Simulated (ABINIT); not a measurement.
# Beyond one shot: LaWN3 (R3m), part 3 of 3

How far does self-consistency move the gap of LaWN3 (R3m)?

ABINIT 10.8.3; PBEsol and many-body steps on it, plane waves. Known limits of the many-body steps: not at the basis limit; no spin-orbit coupling; coarse k mesh.

So far. Step 9 (evGW0, cycle 5): Against the cycle before, the gap moves by +0.005 eV. Step 12 (evGW, cycle 1): Against G0W0 in ABINIT (2×2×2 mesh, 63 bands, screening to 106.1 eV, Godby-Needs plasmon pole), the gap moves by +0.169 eV.

### 14. Screening, 2×2×2 mesh, 63 bands, screening to 106.1 eV

This step: RPA screening on PBEsol from quasiparticle energies, plane waves, norm-conserving pseudopotentials.

File run.abi:

```
acell 3*1.0 Angstrom
rprim 
  2.851274172693 1.646183911121 2.354208060912
  -2.851274172693 1.646183911121 2.354208060912
  -0.000000000000 -3.292367822292 2.354208060877
ntypat 3
znucl 57 74 7
natom 5
typat 1 2 3 3 3
xred 
  0.045418000000 0.045418000000 0.045418000000
  0.550814000000 0.550814000000 0.550814000000
  0.086918000000 0.595930000000 0.595930000000
  0.595930000000 0.595930000000 0.086918000000
  0.595930000000 0.086918000000 0.595930000000
pp_dirpath "pseudos"
pseudos "La.upf, W.upf, N.upf"
ecut 50
ngkpt 2 2 2
nshiftk 1
shiftk 0 0 0
kptopt 1
chksymbreak 0
istwfk *1
occopt 1
irdwfk 1
optdriver 3
nband 63
ecuteps 3.9
inclvkb 2
awtr 1
symchi 1
irdqps 1
gwcalctyp 10
nqptdm 3
qptdm 
  0.5000000000 0.0000000000 0.0000000000
  0.5000000000 0.5000000000 0.0000000000
  0.5000000000 0.5000000000 0.5000000000
indata_prefix "in"
outdata_prefix "out"
tmpdata_prefix "tmp"
```

File mrgscr.stdin:

```
2
merged
q0_SCR
out_SCR
1
```

Run with:

```bash
$ OMP_NUM_THREADS=1 mpirun -n 8 abinit run.abi > log; mrgscr < mrgscr.stdin
```

Numbers of over 12 decimals in the logs are rounded to 6 here.

The log of the run:

```text
.Version 10.8.3 of ABINIT. v10.8.2 released Aug 2026.

 Symmetries : space group R3 m (#160); Bravais hR (rhombohedral)
[... echo of the input left out ...]
== DATASET  1 ==================================================================
-   mpi_nproc: 8, omp_nthreads: 1 (-1 if OMP is not activated)

--- !DatasetInfo
iteration_state: {dtset: 1, }
dimensions: {natom: 5, nkpt: 4, mband: 63, nsppol: 1, nspinor: 1, nspden: 1, mpw: 7604, }
cutoff_energies: {ecut:  50.0, pawecutdg:  -1.0, }
[...]
q-point number  1        q = ( 0.500000, 0.000000, 0.000000) [r.l.u.]
--------------------------------------------------------------------------------
[... chi0 elements left out ...]
  Average fulfillment of the sum rule on Im[epsilon] for q-point    2 :     59.05  [%]

--------------------------------------------------------------------------------
  q-point number  2        q = ( 0.500000, 0.500000, 0.000000) [r.l.u.]
--------------------------------------------------------------------------------
[... chi0 elements left out ...]
  Average fulfillment of the sum rule on Im[epsilon] for q-point    3 :     54.64  [%]

 [... 1 further q-points ...]
```

It took 10 s on 8 MPI ranks of Intel Xeon Platinum 8375C at 2.90GHz (Ice Lake), shared host; peak memory 1.1 GiB.

This step gave:

| Quantity | Value |
| --- | --- |
| plasma frequency | 28.84 eV |
| plane waves in the screening matrix | 171 |

This screening reads the quasiparticle levels of the cycle before.

### 15. evGW, cycle 2

This step: evGW on PBEsol, plane waves, norm-conserving pseudopotentials.

Changes to run.abi since step 14:

```diff
@@ -26,12 +26,10 @@
 irdwfk 1
-optdriver 3
+optdriver 4
 nband 63
-ecuteps 3.9
-inclvkb 2
-awtr 1
-symchi 1
-irdqps 1
 gwcalctyp 10
-nqptdm 3
-qptdm 
+ecutsigx 50
+symsigma 1
+nkptgw 4
+kptgw 
+  0.0000000000 0.0000000000 0.0000000000
   0.5000000000 0.0000000000 0.0000000000
@@ -39,2 +37,11 @@
   0.5000000000 0.5000000000 0.5000000000
+bdgw 
+  12 26
+  12 26
+  12 26
+  12 26
+ecuteps 3.9
+irdscr 1
+ppmodel 1
+irdqps 1
 indata_prefix "in"
```

Run with:

```bash
$ OMP_NUM_THREADS=1 mpirun -n 8 abinit run.abi > log
```

The log of the run:

```text
.Version 10.8.3 of ABINIT. v10.8.2 released Aug 2026.

 Symmetries : space group R3 m (#160); Bravais hR (rhombohedral)
[... echo of the input left out ...]
== DATASET  1 ==================================================================
-   mpi_nproc: 8, omp_nthreads: 1 (-1 if OMP is not activated)

--- !DatasetInfo
iteration_state: {dtset: 1, }
dimensions: {natom: 5, nkpt: 4, mband: 63, nsppol: 1, nspinor: 1, nspden: 1, mpw: 7604, }
cutoff_energies: {ecut:  50.0, pawecutdg:  -1.0, }
[...]
.  kptgw no:  2; Maximum DeltaE = (  -0.008   0.000) for band index:  1
.  kptgw no:  3; Maximum DeltaE = (  -0.005   0.000) for band index:  2
.  kptgw no:  4; Maximum DeltaE = (  -0.008  -0.000) for band index: 15

== END DATASET(S) ==============================================================
================================================================================

 -outvars: echo values of variables after computation  --------
           etotal      0.0000000000E+00
            nband          63
             nkpt           4
          spgroup         160
 [... the other variables as echoed above ...]

 Calculation completed.
```

Wall time 22 s (8 MPI ranks); peak memory 2.1 GiB.

This step gave:

```
quasiparticle gap on the mesh                         : 1.717 eV
gap of the density functional on the mesh             : 0.8985 eV
k of the valence top                                  : 0.5, 0.5, 0.5
k of the conduction bottom                            : 0, 0, 0
least direct quasiparticle gap on the computed points : 3.153 eV
```

Against the cycle before, the gap moves by +0.002 eV.

### 16. The runs together

Times are wall times on 8 MPI ranks of Intel Xeon Platinum 8375C at 2.90GHz (Ice Lake), shared host, good to a factor of about two. A run's time includes the screening step that it read.

| run | mesh | bands | screening cutoff (eV) | DFT gap (eV) | gap on the mesh (eV) | direct (eV) | ε∞ used | time |
| --- | --- | --- | --- | --- | --- | --- | --- | --- |
| G0W0 | 2×2×2 | 63 | 106.1 | 0.899 | 1.546 | 2.956 | 9.52 | 24 s |
| evGW0, cycle 1 | 2×2×2 | 63 | 106.1 | 0.899 | 1.668 | 3.116 | 9.52 | 37 s |
| evGW0, cycle 2 | 2×2×2 | 63 | 106.1 | 0.899 | 1.594 | 3.008 | 9.52 | 39 s |
| evGW0, cycle 3 | 2×2×2 | 63 | 106.1 | 0.899 | 1.608 | 3.018 | 9.52 | 40 s |
| evGW0, cycle 4 | 2×2×2 | 63 | 106.1 | 0.899 | 1.595 | 3.018 | 9.52 | 40 s |
| evGW0, cycle 5 | 2×2×2 | 63 | 106.1 | 0.899 | 1.600 | 3.018 | 9.52 | 38 s |
| evGW, cycle 1 | 2×2×2 | 63 | 106.1 | 0.899 | 1.715 | 3.147 | 7.78 | 51 s |
| evGW, cycle 2 | 2×2×2 | 63 | 106.1 | 0.899 | 1.717 | 3.153 | 7.63 | 47 s |

### 17. Summary of results

```yaml
g0w0: 1.546 eV
evgw0_cycle_1: 1.668 eV
evgw0_cycle_2: 1.594 eV
evgw0_cycle_3: 1.608 eV
evgw0_cycle_4: 1.595 eV
evgw0_cycle_5: 1.600 eV
evgw_cycle_1: 1.715 eV
evgw_cycle_2: 1.717 eV
known_limits: not at the basis limit; no spin-orbit coupling; coarse k mesh
```

What this shows: Only the bands that the input lists are updated; the others, empty or deep, keep the functional's energies or take a rigid shift. The evGW loop starts from the last levels of evGW0, so its cycles and time come on top of those. evGW0 ends at 1.60 eV, +0.05 eV from G0W0, after 5 cycles that took 1.9 min beside the first screening; the last moved the gap by 0.005 eV. evGW ends at 1.72 eV, +0.17 eV from G0W0, after 2 cycles that took 98 s beside the first screening; the last moved the gap by 0.002 eV. The first cycle of evGW0 takes the full correction, without the factor Z, so it overshoots the one-shot value. Bands and cutoff are finite, so the gap is not at the basis limit. The miss can reach some tenths of an eV and take either sign; the mesh is an error of its own. A denser mesh or path gives a starting gap of 0.68 eV: the GW mesh misses a band edge, so its gaps are not the fundamental one. The 2×2×2 mesh is coarse for this cell, which bears on the long-range parts of exchange and screening. In the updated screening the q = 0 part is built from Kohn-Sham bands under a rigid shift, the other q from the quasiparticle levels. The many-body steps are scalar-relativistic: spin-orbit coupling is not in them.

[Paths, hosts, dates, memory and timing lines, banners, echoed tables and standing remarks are left out of the program output.]

[Logs are printed without paths, hosts, clocks, repeated set-up lines and the standing remarks that a program may print on its own settings, such as how far it seeks lower states.]

[Runs of the session that timed out or met a known fault of the program may be left out.]

[Hosts, paths, dates, database ids (printed as entryN), source tags and the programs' standing remarks are cut or masked in the printed files.]

[G0W0 gaps are taken among the corrected bands and points alone; a level outside them can change the order at an edge.]

[Where the unnamed code stands beside ABINIT at settings called matched, ABINIT's density can come from a denser mesh and the files from another edition; pairs whose starting gaps differed by over 0.03 eV were left out, so agreement reads better than it is.]
